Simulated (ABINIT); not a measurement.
**How slowly RPA converges: Sr2GaSbO6 (Fm-3m)**

Aim: the RPA correlation energy of Sr2GaSbO6 (Fm-3m) as bands and response cutoff rise.

Method: LDA and many-body steps on it, plane waves, in ABINIT 10.8.3.

Most raw output is cut from this account.

### 1. Set-up

It takes space group Fm-3m (No. 225, cubic). The conventional cell has a = 7.977 Å, b = 7.977 Å, c = 7.977 Å, α = 90.00°, β = 90.00°, γ = 90.00°. Nearest to Sr lie 12 O at 2.82 Å. Ga has 6 O at 2.00 Å nearest. Nearest to Sb lie 6 O at 1.99 Å. Nearest to O lie 1 Sb at 1.99 Å and 1 Ga at 2.00 Å and 4 Sr at 2.82 Å. Farther neighbours and most contacts between anions are not listed.

The cell and positions are those that the Materials Project relaxed with its own functionals (PBE, PBE+U or r2SCAN), kept fixed. Spin-orbit coupling is left out unless a step names it.

### 2. Empty states on the mesh, 2×2×2 mesh, 462 bands

This step: ABINIT 10.8.3; DFT, LDA, plane waves, norm-conserving pseudopotentials.

The sums over transitions need many empty states on a uniform mesh; this step solves for them.

File run.abi:

```
acell 3*1.0 Angstrom
rprim 
  -0.000000000000 3.988719000000 3.988719000000
  3.988719000000 0.000000000000 3.988719000000
  3.988719000000 3.988719000000 0.000000000000
ntypat 4
znucl 38 31 51 8
natom 10
typat 1 1 2 3 4 4 4 4 4 4
xred 
  0.250000000000 0.250000000000 0.250000000000
  0.750000000000 0.750000000000 0.750000000000
  0.000000000000 0.000000000000 0.000000000000
  0.500000000000 0.500000000000 0.500000000000
  0.749888000000 0.250112000000 0.749888000000
  0.250112000000 0.250112000000 0.749888000000
  0.749888000000 0.749888000000 0.250112000000
  0.749888000000 0.250112000000 0.250112000000
  0.250112000000 0.749888000000 0.250112000000
  0.250112000000 0.749888000000 0.749888000000
pp_dirpath "pseudos"
pseudos "Sr.upf, Ga.upf, Sb.upf, O.upf"
ecut 36
ngkpt 2 2 2
nshiftk 1
shiftk 0 0 0
kptopt 1
chksymbreak 0
iscf -2
irdden 1
istwfk *1
nband 462
nbdbuf 42
tolwfr 1e-09
nstep 60
prtvol 0
indata_prefix "in"
outdata_prefix "out"
tmpdata_prefix "tmp"
```

On the command line:

```bash
$ OMP_NUM_THREADS=1 mpirun -n 4 abinit run.abi > log
```

Run time: 4.5 min. Hardware: 4 MPI ranks of Arm Neoverse V2, shared host; peak memory 0.6 GiB.

Numbers from this step:

```yaml
gap: 0.5546 eV
k_of_the_valence_top: 0, 0, 0
k_of_the_conduction_bottom: 0, 0, 0
least_direct_gap: 0.5546 eV
k_points_computed: 3
lowest_point_of_the_top_converged_band_above_the_valence_top: 109.5852 eV
```

On this mesh the gap is 0.555 eV.

The density comes from a self-consistent run that is not shown.

### 3. RPA energy: 2×2×2 mesh, 104 bands, screening to 43.5 eV

The RPA dielectric matrix is built and inverted for each q.

This step: RPA screening on LDA, plane waves, norm-conserving pseudopotentials.

Edit run.abi of step 2 so:

```diff
@@ -28,10 +28,15 @@
 chksymbreak 0
-iscf -2
-irdden 1
 istwfk *1
-nband 462
-nbdbuf 42
-tolwfr 1e-09
-nstep 60
-prtvol 0
+occopt 1
+irdwfk 1
+optdriver 3
+nband 104
+ecuteps 1.6
+inclvkb 2
+awtr 1
+symchi 1
+gwcalctyp 1
+nfreqre 0
+nfreqim 8
+gwrpacorr 1
 indata_prefix "in"
```

Elapsed: 25 s, on 4 MPI ranks; peak memory 1.4 GiB.

Numbers from this step:

* ε∞ with local fields, on this mesh, along the program's q direction: 9.845
* the same without local fields: 9.996
* plasma frequency: 30.21 eV
* plane waves in the screening matrix: 65
* RPA correlation energy: -25.53 eV

Local fields lower ε∞ by 2 %. On a Γ-centred mesh this coarse the value itself is usually too large, while a short band sum pulls it down.

### 4. RPA energy: 2×2×2 mesh, 175 bands, screening to 70.7 eV

Edit run.abi of step 3 so:

```diff
@@ -32,4 +32,4 @@
 optdriver 3
-nband 104
-ecuteps 1.6
+nband 175
+ecuteps 2.6
 inclvkb 2
```

Elapsed: 54 s, on 4 MPI ranks; peak memory 1.8 GiB.

This step gave:

| Quantity | Value |
| --- | --- |
| ε∞ with local fields, on this mesh, along the program's q direction | 9.793 |
| the same without local fields | 10.06 |
| plasma frequency | 30.21 eV |
| plane waves in the screening matrix | 169 |
| RPA correlation energy | -50.2311 eV |

### 5. RPA energy: 2×2×2 mesh, 288 bands, screening to 108.8 eV

Edit run.abi of step 4 so:

```diff
@@ -32,4 +32,4 @@
 optdriver 3
-nband 175
-ecuteps 2.6
+nband 288
+ecuteps 4
 inclvkb 2
```

Elapsed: 2 min, on 4 MPI ranks; peak memory 2.2 GiB; 7.8 min of CPU time.

This step gave:

* ε∞ with local fields, on this mesh, along the program's q direction: 9.530
* the same without local fields: 10.09
* plasma frequency: 30.21 eV
* plane waves in the screening matrix: 331
* RPA correlation energy: -72.2474 eV

### 6. RPA energy: 2×2×2 mesh, 420 bands, screening to 144.2 eV

Edit run.abi of step 5 so:

```diff
@@ -32,4 +32,4 @@
 optdriver 3
-nband 288
-ecuteps 4
+nband 420
+ecuteps 5.3
 inclvkb 2
```

The job ended after 3.9 min (4 MPI ranks; peak memory 2.8 GiB).

This step gave:

* ε∞ with local fields, on this mesh, along the program's q direction: 9.499
* the same without local fields: 10.10
* plasma frequency: 30.21 eV
* plane waves in the screening matrix: 531
* RPA correlation energy: -88.8102 eV

### 7. RPA energy: 2×2×2 mesh, 175 bands, screening to 136.1 eV, 4 frequencies

Edit run.abi of step 6 so:

```diff
@@ -32,4 +32,4 @@
 optdriver 3
-nband 420
-ecuteps 5.3
+nband 175
+ecuteps 5
 inclvkb 2
@@ -39,3 +39,3 @@
 nfreqre 0
-nfreqim 8
+nfreqim 4
 gwrpacorr 1
```

Elapsed: 67 s, on 4 MPI ranks; peak memory 1.8 GiB; 4.5 min of CPU time.

Numbers from this step:

```
ε∞ with local fields, on this mesh, along the program's q direction : 9.442
the same without local fields                                       : 10.06
plasma frequency                                                    : 30.21 eV
plane waves in the screening matrix                                 : 459
RPA correlation energy                                              : -59.6108 eV
```

### 8. The rungs together

Times are wall times on 4 MPI ranks of Arm Neoverse V2, shared host, good to a factor of about two.

| bands | cutoff (eV) | plane waves | frequencies | E_c (eV/atom) | time |
| --- | --- | --- | --- | --- | --- |
| 104 | 43.5 | 65 | 8 | -2.553 | 25 s |
| 175 | 70.7 | 169 | 8 | -5.023 | 54 s |
| 288 | 108.8 | 331 | 8 | -7.225 | 2 min |
| 420 | 144.2 | 531 | 8 | -8.881 | 3.9 min |
| 175 | 136.1 | 459 | 4 | -5.961 | 67 s |

### 9. Results

- 2×2×2 mesh, 104 bands, screening to 43.5 eV: -2.553 eV/atom
- 2×2×2 mesh, 175 bands, screening to 70.7 eV: -5.023 eV/atom
- 2×2×2 mesh, 288 bands, screening to 108.8 eV: -7.225 eV/atom
- 2×2×2 mesh, 420 bands, screening to 144.2 eV: -8.881 eV/atom
- limit by the two highest rungs: -12.03 eV/atom

**Reading.** Rows off the diagonal of bands and cutoff are checks and stay out of the ladder. The energy is still falling: −1.656 eV/atom over the last rung. A line in cutoff^(−3/2) puts the limit near -12.03 eV/atom, 35 % beyond the top rung; the pair below gives -9.65, so the estimate is rough. The value holds the valence electrons of these pseudopotentials alone, on one mesh; differences between structures converge far faster than the total.

[Paths, hosts, dates, memory and timing lines, banners, echoed tables and standing remarks are left out of the program output.]

[Logs are printed without paths, hosts, clocks, repeated set-up lines and the standing remarks that a program may print on its own settings, such as how far it seeks lower states.]

[Runs of the session that timed out or met a known fault of the program may be left out.]

[Hosts, paths, dates, database ids (printed as entryN), source tags and the programs' standing remarks are cut or masked in the printed files.]

[G0W0 gaps are taken among the corrected bands and points alone; a level outside them can change the order at an edge.]

[Where the unnamed code stands beside ABINIT at settings called matched, ABINIT's density can come from a denser mesh and the files from another edition; pairs whose starting gaps differed by over 0.03 eV were left out, so agreement reads better than it is.]
